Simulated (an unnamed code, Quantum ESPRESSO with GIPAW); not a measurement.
# KYP2O7: from the crystal structure to its NMR spectrum

Aim: the magnetic shielding tensor of every site in KYP2O7 and the field gradients at its nuclei.

Method: DFT, PBEsol, plane-wave PAW (pslibrary 1.0.0 recipes), scalar-relativistic, GIPAW; a patched development version of the program, in Quantum ESPRESSO with GIPAW 8.0dev (patched build).

## 1. The structure

It takes space group Cmcm (No. 63, orthorhombic). The conventional cell has a = 5.727 Å, b = 9.188 Å, c = 12.137 Å, α = 90.00°, β = 90.00°, γ = 90.00°. Nearest to Y lie 6 O at 2.20 to 2.24 Å. Nearest to K lie 10 O at 2.96 to 3.21 Å. P has 4 O at 1.52 to 1.64 Å nearest. Nearest to O lie 1 P at 1.53 Å and 1 Y at 2.24 Å and 2 K at 3.01 to 3.21 Å. O has 2 P at 1.64 Å and 2 K at 2.96 Å nearest. O has 1 P at 1.52 Å and 1 Y at 2.20 Å nearest. Farther neighbours and most contacts between anions are not listed.

The cell is a computed entry of the Materials Project; it need not be the form that is stable at ambient conditions.

This structure had its atoms relaxed beforehand (DFT, PBEsol, plane-wave PAW (pslibrary 1.0.0 recipes), Quantum ESPRESSO with GIPAW), starting from the database entry, since shieldings follow bond lengths closely.

## 2. Self-consistent run

GIPAW is a response on top of the ground state, so the wavefunctions come first. Their errors pass straight into the induced current, hence the tight threshold. No empty states are asked for: the response is solved without them. The mesh has a spacing of 0.44 Å⁻¹ at most. The PAW files were made with ld1.x from the pslibrary 1.0.0 recipes, with GIPAW reconstruction switched on.

run_scf.py reads:

```python
from ase import Atoms
from ase.calculators.espresso import Espresso, EspressoProfile

atoms = Atoms(
    ['Y', 'Y', 'K', 'K', 'P', 'P', 'P', 'P', 'O', 'O', 'O', 'O', 'O', 'O', 'O', 'O', 'O', 'O', 'O', 'O', 'O', 'O'],
    cell=[
        [2.86337702, -4.59414746, 0.00000000],
        [2.86337702, 4.59414746, 0.00000000],
        [0.00000000, 0.00000000, 12.13710099],
    ],
    scaled_positions=[
        [-0.00000000, -0.00000000, 0.50000000],
        [0.00000000, 0.00000000, -0.00000000],
        [0.30419361, 0.69580639, 0.75000000],
        [0.69580639, 0.30419361, 0.25000000],
        [0.64263966, 0.35736034, 0.87132476],
        [0.35736034, 0.64263966, 0.12867524],
        [0.64263966, 0.35736034, 0.62867524],
        [0.35736034, 0.64263966, 0.37132476],
        [0.32848235, 0.22816916, 0.87543207],
        [0.27800646, 0.72199354, 0.25000000],
        [0.22816916, 0.32848235, 0.12456793],
        [0.22816916, 0.32848235, 0.37543207],
        [0.72199354, 0.27800646, 0.75000000],
        [0.77183084, 0.67151765, 0.62456793],
        [0.76988997, 0.23011003, 0.95079325],
        [0.23011003, 0.76988997, 0.04920675],
        [0.77183084, 0.67151765, 0.87543207],
        [0.23011003, 0.76988997, 0.45079325],
        [0.67151765, 0.77183084, 0.12456793],
        [0.67151765, 0.77183084, 0.37543207],
        [0.76988997, 0.23011003, 0.54920675],
        [0.32848235, 0.22816916, 0.62456793],
    ],
    pbc=True,
)
atoms.calc = Espresso(
    profile=EspressoProfile(command='mpirun -np 4 pw.x -nk 4', pseudo_dir='./'),
    pseudopotentials={
        'Y': 'Y.pbesol-spn-kjpaw_psl.1.0.0-gipaw.UPF',
        'K': 'K.pbesol-spn-kjpaw_psl.1.0.0-gipaw.UPF',
        'P': 'P.pbesol-n-kjpaw_psl.1.0.0-gipaw.UPF',
        'O': 'O.pbesol-n-kjpaw_psl.1.0.0-gipaw.UPF',
    },
    input_data={
        'control': {'calculation': 'scf', 'prefix': 'x', 'outdir': './tmp/'},
        'system': {'ecutwfc': 55, 'ecutrho': 330, 'nbnd': 72},
        'electrons': {'conv_thr': 1.0e-10, 'mixing_beta': 0.7, 'electron_maxstep': 100},
    },
    kpts=(3, 3, 2),
    koffset=(0, 0, 0),
)
print('energy', atoms.get_potential_energy(), 'eV')
```

ASE writes espresso.pwi from it and starts pw.x, whose log goes to espresso.pwo.

Launch:

```console
$ python run_scf.py
```

The log of the run:

```text
Warning: card &CELL ignored
Warning: card &FCP ignored
Warning: card &RISM ignored

     using ibrav=0 with symmetry is DISCOURAGED, use correct ibrav instead

     bravais-lattice index     =            0
     lattice parameter (alat)  =      10.2299  a.u.
     unit-cell volume          =    2154.8896 (a.u.)^3
     number of atoms/cell      =           22
     number of atomic types    =            4
     number of electrons       =       144.00
     number of Kohn-Sham states=           72
     kinetic-energy cutoff     =      55.0000  Ry
     charge density cutoff     =     330.0000  Ry
     scf convergence threshold =      1.0E-10
     mixing beta               =       0.7000
     number of iterations used =            8  plain     mixing
     Exchange-correlation= SLA-PW-PSX-PSC
                           (   1   4  10   8   0   0   0)
[...]
Y                11.00    88.90584     Y ( 1.00)
     K                 9.00    39.09830     K ( 1.00)
     P                 5.00    30.97376     P ( 1.00)
     O                 6.00    15.99900     O ( 1.00)

      8 Sym. Ops., with inversion, found ( 4 have fractional translation)
[...]
number of k points=     8
[...]
Dense  grid:   218185 G-vectors     FFT dimensions: (  60,  60, 144)

     Smooth grid:   118717 G-vectors     FFT dimensions: (  50,  50, 120)

     Check: negative core charge=   -0.000004

     Initial potential from superposition of free atoms

     starting charge     143.9547, renormalised to     144.0000
     Starting wfcs are  114 randomized atomic wfcs

     Self-consistent Calculation

     iteration #  1     ecut=    55.00 Ry     beta= 0.70
     Davidson diagonalization with overlap
     ethr =  1.00E-02,  avg # of iterations =  2.0

     total energy              =   -1571.11545132 Ry
     estimated scf accuracy    <       6.90991152 Ry

     iteration #  2     ecut=    55.00 Ry     beta= 0.70
     Davidson diagonalization with overlap
     ethr =  4.80E-03,  avg # of iterations =  7.1

     total energy              =   -1575.17512773 Ry
     estimated scf accuracy    <       5.43988218 Ry

     iteration #  3     ecut=    55.00 Ry     beta= 0.70
     Davidson diagonalization with overlap
     ethr =  3.78E-03,  avg # of iterations =  2.0

     total energy              =   -1574.86895809 Ry
     estimated scf accuracy    <       1.38737970 Ry

[...]
total energy              =   -1575.97864779 Ry
[...]
iteration # 30     ecut=    55.00 Ry     beta= 0.70
     Davidson diagonalization with overlap
     ethr =  2.02E-13,  avg # of iterations =  8.5

     total energy              =   -1575.97864779 Ry
     estimated scf accuracy    <          4.9E-10 Ry

     iteration # 31     ecut=    55.00 Ry     beta= 0.70
     Davidson diagonalization with overlap
     ethr =  2.02E-13,  avg # of iterations =  5.4

     End of self-consistent calculation
     [one-electron energies left out]

!    total energy              =   -1575.97864779 Ry
     total all-electron energy =    -20773.763026 Ry
     estimated scf accuracy    <          8.2E-11 Ry

     The total energy is the sum of the following terms:
     one-electron contribution =    -312.70056378 Ry
     hartree contribution      =     232.93897116 Ry
     xc contribution           =    -180.53037956 Ry
     ewald contribution        =    -521.99641434 Ry
     one-center paw contrib.   =    -793.69026127 Ry

     convergence has been achieved in  31 iterations
[...]
JOB DONE.
```

It took 7.3 min on 4 MPI ranks of Arm Neoverse V1, shared host; peak memory 1.9 GiB; 29 min of CPU time.

It converged in 31 cycles to an estimated accuracy of 8e-11 Ry, on 8 irreducible k-points.

## 3. Magnetic response

The job finds the current that a weak uniform field induces (applied as a long wave, q_gipaw) and the field that this current makes at each nucleus. On atoms with p or d valence electrons much of the paramagnetic part arises close to the nucleus, where the PAW partial waves rebuild the true states. pawproj makes the reconstruction use the PAW data sets' own projectors.

nmr.in reads:

```
&inputgipaw
  job = 'nmr'
  prefix = 'x'
  tmp_dir = './tmp/'
  restart_mode = 'from_scratch'
  verbosity = 'low'
  q_gipaw = 0.01
  spline_ps = .true.
  conv_threshold = 1.0d-11
  use_nmr_macroscopic_shape = .false.
  pawproj(1) = .true.
  pawproj(2) = .true.
  pawproj(3) = .true.
  pawproj(4) = .true.
/
```

Launch:

```console
$ mpirun -np 4 gipaw.x -in nmr.in > nmr.out
```

The log of the run:

```text
[banner, memory and clock lines left out]
[a note of our patched build left out]

     Parallelizing q-star over 1 images

     IMPORTANT: XC functional enforced from input :
     Exchange-correlation= PBESOL
                           (   1   4  10   8   0   0   0)
     Any further DFT definition will be discarded
     Please, verify this is what you really want

     Check: negative core charge=   -0.000004
[...]
projs nearly linearly dependent: l=0  n1,n2= 1, 2  s=  0.99281050
[...]
projs nearly linearly dependent: l=0  n1,n2= 1, 2  s=  0.99583929
[...]
alpha_pv=     78.9317 eV

     spline_ps is .false., expect some extrapolation errors

     q-space interpolation up to    66.00 Rydberg

     GIPAW job: nmr
     NMR macroscopic correction: no
[...]
Computing the magnetic susceptibility     isolve=0    ethr=  0.1000E-10
     Starting from scratch
     k-point #    1 of     8      pool #  1    cpu time:       3.3
[...]
End of magnetic susceptibility calculation

     f-sum rule (1st term):
          -143.0713         -0.0000          0.0000
             0.0000       -143.0519          0.0000
             0.0000          0.0000       -143.0509

     f-sum rule (2nd term):
            -2.8441         -0.0000          0.0000
            -0.0000         -2.8381          0.0000
             0.0000          0.0000         -2.8287

     f-sum rule (should be  -145.8710):
          -145.9154         -0.0000          0.0000
             0.0000       -145.8900          0.0000
             0.0000          0.0000       -145.8796

[... susceptibilities left out ...]
     Contributions to the NMR chemical shifts: -------------------------------

     Macroscopic shape contribution in ppm:                    0.00
             0.0000          0.0000          0.0000
             0.0000          0.0000          0.0000
             0.0000          0.0000          0.0000

     Core contribution in ppm:

     Atom  1  Y   pos: (  0.000000  0.000000  1.121020)  core sigma:        3553.05
     Atom  2  Y   pos: (  0.000000  0.000000  0.000000)  core sigma:        3553.05
     Atom  3  K   pos: (  0.528940  0.332346  1.681529)  core sigma:        1192.38
     Atom  4  K   pos: (  0.528940 -0.332346  0.560510)  core sigma:        1192.38
     Atom  5  P   pos: (  0.528940 -0.242105  1.953544)  core sigma:         907.87
     Atom  6  P   pos: (  0.528940  0.242105  0.288495)  core sigma:         907.87
     Atom  7  P   pos: (  0.528940 -0.242105  1.409515)  core sigma:         907.87
     Atom  8  P   pos: (  0.528940  0.242105  0.832525)  core sigma:         907.87
     Atom  9  O   pos: (  0.294436 -0.085132  1.962753)  core sigma:         270.50
     Atom 10  O   pos: (  0.528940  0.376794  0.560510)  core sigma:         270.50
     Atom 11  O   pos: (  0.294436  0.085132  0.279286)  core sigma:         270.50
     Atom 12  O   pos: (  0.294436  0.085132  0.841733)  core sigma:         270.50
     Atom 13  O   pos: (  0.528940 -0.376794  1.681529)  core sigma:         270.50
     Atom 14  O   pos: (  0.763445 -0.085132  1.400306)  core sigma:         270.50
     Atom 15  O   pos: (  0.528940 -0.458089  2.131716)  core sigma:         270.50
     Atom 16  O   pos: (  0.528940  0.458089  0.110323)  core sigma:         270.50
     Atom 17  O   pos: (  0.763445 -0.085132  1.962753)  core sigma:         270.50
     Atom 18  O   pos: (  0.528940  0.458089  1.010696)  core sigma:         270.50
     Atom 19  O   pos: (  0.763445  0.085132  0.279286)  core sigma:         270.50
     Atom 20  O   pos: (  0.763445  0.085132  0.841733)  core sigma:         270.50
     Atom 21  O   pos: (  0.528940 -0.458089  1.231343)  core sigma:         270.50
     Atom 22  O   pos: (  0.294436 -0.085132  1.400306)  core sigma:         270.50

     Bare contribution in ppm:

     Atom  1  Y   pos: (  0.000000  0.000000  1.121020)  bare sigma:          72.10
[...]
Atom  2  Y   pos: (  0.000000  0.000000  0.000000)  bare sigma:          72.10
[...]
Atom  3  K   pos: (  0.528940  0.332346  1.681529)  bare sigma:         125.30
[...]
Atom  4  K   pos: (  0.528940 -0.332346  0.560510)  bare sigma:         125.30
[...]
Atom  5  P   pos: (  0.528940 -0.242105  1.953544)  bare sigma:         -40.28
[...]
Atom  6  P   pos: (  0.528940  0.242105  0.288495)  bare sigma:         -40.28
[...]
Atom  7  P   pos: (  0.528940 -0.242105  1.409515)  bare sigma:         -40.28
[...]
Atom  8  P   pos: (  0.528940  0.242105  0.832525)  bare sigma:         -40.28
[...]
Atom  9  O   pos: (  0.294436 -0.085132  1.962753)  bare sigma:          28.13
[...]
Atom 10  O   pos: (  0.528940  0.376794  0.560510)  bare sigma:          28.45
[...]
Atom 11  O   pos: (  0.294436  0.085132  0.279286)  bare sigma:          28.13
[...]
Atom 12  O   pos: (  0.294436  0.085132  0.841733)  bare sigma:          28.13
[...]
Atom 13  O   pos: (  0.528940 -0.376794  1.681529)  bare sigma:          28.45
[...]
Paramagnetic US L_R Q_R contribution in ppm:

     Atom  1  Y   pos: (  0.000000  0.000000  1.121020)  para_lq sigma:         938.49
[...]
Atom  2  Y   pos: (  0.000000  0.000000  0.000000)  para_lq sigma:         938.49
[...]
Atom  3  K   pos: (  0.528940  0.332346  1.681529)  para_lq sigma:         106.55
[...]
Atom  4  K   pos: (  0.528940 -0.332346  0.560510)  para_lq sigma:         106.55
[...]
Atom  5  P   pos: (  0.528940 -0.242105  1.953544)  para_lq sigma:          24.05
[...]
Atom  6  P   pos: (  0.528940  0.242105  0.288495)  para_lq sigma:          24.05
[...]
Atom  7  P   pos: (  0.528940 -0.242105  1.409515)  para_lq sigma:          24.05
[...]
Atom  8  P   pos: (  0.528940  0.242105  0.832525)  para_lq sigma:          24.05
[...]
Atom  9  O   pos: (  0.294436 -0.085132  1.962753)  para_lq sigma:        -207.11
[...]
Atom 10  O   pos: (  0.528940  0.376794  0.560510)  para_lq sigma:        -207.95
[...]
Atom 11  O   pos: (  0.294436  0.085132  0.279286)  para_lq sigma:        -207.11
[...]
Atom 12  O   pos: (  0.294436  0.085132  0.841733)  para_lq sigma:        -207.11
[...]
Atom 13  O   pos: (  0.528940 -0.376794  1.681529)  para_lq sigma:        -207.95
[...]
Atom 14  O   pos: (  0.763445 -0.085132  1.400306)  para_lq sigma:        -207.11
[...]
Atom 15  O   pos: (  0.528940 -0.458089  2.131716)  para_lq sigma:        -206.60
[...]
Atom 16  O   pos: (  0.528940  0.458089  0.110323)  para_lq sigma:        -206.60
[...]
Atom 17  O   pos: (  0.763445 -0.085132  1.962753)  para_lq sigma:        -207.11
[...]
Atom 18  O   pos: (  0.528940  0.458089  1.010696)  para_lq sigma:        -206.60
[...]
Atom 19  O   pos: (  0.763445  0.085132  0.279286)  para_lq sigma:        -207.11
[...]
Atom 20  O   pos: (  0.763445  0.085132  0.841733)  para_lq sigma:        -207.11
[...]
Atom 21  O   pos: (  0.528940 -0.458089  1.231343)  para_lq sigma:        -206.60
[...]
Atom 22  O   pos: (  0.294436 -0.085132  1.400306)  para_lq sigma:        -207.11
[...]
Total NMR chemical shifts in ppm: ---------------------------------------
     (adopting the Simpson convention for anisotropy and asymmetry)-----------

     Atom  1  Y   pos: (  0.000000  0.000000  1.121020)  Total sigma:        2482.05
          2507.0272         -0.0000         -0.0000
             0.0000       2496.1947        -26.6759
            -0.0000         20.1983       2442.9148

     Y       1    anisotropy:    -58.99    eta:    0.2705
[...]
Atom  2  Y   pos: (  0.000000  0.000000  0.000000)  Total sigma:        2482.05
[... its tensor is left out ...]
     Atom  3  K   pos: (  0.528940  0.332346  1.681529)  Total sigma:        1229.10
          1222.6258         -0.0000          0.0000
            -0.0000       1242.8650          0.0000
             0.0000          0.0000       1221.7950

     K       3    anisotropy:     20.65    eta:    0.0603
[...]
Atom  4  K   pos: (  0.528940 -0.332346  0.560510)  Total sigma:        1229.10
[... its tensor is left out ...]
     Atom  5  P   pos: (  0.528940 -0.242105  1.953544)  Total sigma:         294.67
           335.8596          0.0000          0.0000
            -0.0000        322.6493        -63.8932
             0.0000        -28.2022        225.5052

     P       5    anisotropy:   -131.29    eta:    0.0588
[...]
Atom  6  P   pos: (  0.528940  0.242105  0.288495)  Total sigma:         294.67
[... its tensor is left out ...]
     Atom  7  P   pos: (  0.528940 -0.242105  1.409515)  Total sigma:         294.67
[... its tensor is left out ...]
     Atom  8  P   pos: (  0.528940  0.242105  0.832525)  Total sigma:         294.67
[... its tensor is left out ...]
     Atom  9  O   pos: (  0.294436 -0.085132  1.962753)  Total sigma:         103.33
           145.4426        -33.4081        -44.5453
           -28.8965         70.3638         21.6186
           -57.5618         27.6713         94.1875

     O       9    anisotropy:    129.96    eta:    0.1184
[...]
Atom 10  O   pos: (  0.528940  0.376794  0.560510)  Total sigma:         108.04
            72.8276         -0.0000          0.0000
             0.0000         85.8538          0.0000
             0.0000          0.0000        165.4284

     O      10    anisotropy:     86.09    eta:    0.2270
[...]
Atom 11  O   pos: (  0.294436  0.085132  0.279286)  Total sigma:         103.33
[... its tensor is left out ...]
     Atom 12  O   pos: (  0.294436  0.085132  0.841733)  Total sigma:         103.33
[... its tensor is left out ...]
     Atom 13  O   pos: (  0.528940 -0.376794  1.681529)  Total sigma:         108.04
[... its tensor is left out ...]
     Atom 14  O   pos: (  0.763445 -0.085132  1.400306)  Total sigma:         103.33
[... its tensor is left out ...]
     Atom 15  O   pos: (  0.528940 -0.458089  2.131716)  Total sigma:          99.91
            36.8464         -0.0000          0.0000
             0.0000        193.6897        -70.5262
            -0.0000        -35.2702         69.2028

     O      15    anisotropy:    169.83    eta:    0.1141
[...]
Atom 16  O   pos: (  0.528940  0.458089  0.110323)  Total sigma:          99.91
[... its tensor is left out ...]
     Atom 17  O   pos: (  0.763445 -0.085132  1.962753)  Total sigma:         103.33
[... its tensor is left out ...]
     Atom 18  O   pos: (  0.528940  0.458089  1.010696)  Total sigma:          99.91
[... its tensor is left out ...]
     Atom 19  O   pos: (  0.763445  0.085132  0.279286)  Total sigma:         103.33
[... its tensor is left out ...]
     Atom 20  O   pos: (  0.763445  0.085132  0.841733)  Total sigma:         103.33
[... its tensor is left out ...]
     Atom 21  O   pos: (  0.528940 -0.458089  1.231343)  Total sigma:          99.91
[... its tensor is left out ...]
     Atom 22  O   pos: (  0.294436 -0.085132  1.400306)  Total sigma:         103.33
[... its tensor is left out ...]
```

It took 49 min on 4 MPI ranks; peak memory 1.2 GiB.

The f-sum rule is met to 0.044 of 145.9 (0.03 %). Converged shieldings require that this miss be small, but a small miss does not prove them.

From the symmetric part of each tensor, with principal values σ11 ≤ σ22 ≤ σ33: σ_iso is their mean, the span is σ33 − σ11 and the skew 3(σ_iso − σ22)/span. (gipaw.x prints an anisotropy in another convention.)

```
site  atom no.  atoms in cell  σ_iso (ppm)  span (ppm)   skew
   Y         1              2       2482.0        64.3  -0.67
   K         3              2       1229.1        21.1   0.92
   P         5              4        294.7       133.9  -0.92
O(1)         9              8        103.3       135.1   0.85
O(2)        10              2        108.0        92.6   0.72
O(3)        15              4         99.9       176.3   0.85
```

The macroscopic shape term is switched off. For a spherical sample the valence susceptibility of this run would add about 8 ppm to every site, a rough estimate, since the susceptibility converges slowly and lacks part of the PAW terms. Differences within the crystal don't depend on it, but shieldings of different compounds can't be compared to better than a few ppm without it.

In this run the largest span is that of O(3) (site symmetry m), with principal values 36.8, 49.8 and 213.1 ppm.

(Continued in part 2 of 2.)

[Banner, clock, file and message-heading lines were taken out of the pw.x and gipaw.x logs.]

[Logs are printed without paths, hosts, clocks, repeated set-up lines and the standing remarks that a program may print on its own settings, such as how far it seeks lower states.]

[Hosts, paths, dates, database ids (printed as entryN), source tags and the programs' standing remarks are cut or masked in the printed files.]

[Where no reference line passes its bar on scatter, no shift is given, so a measured shift of this compound may stand uncompared.]
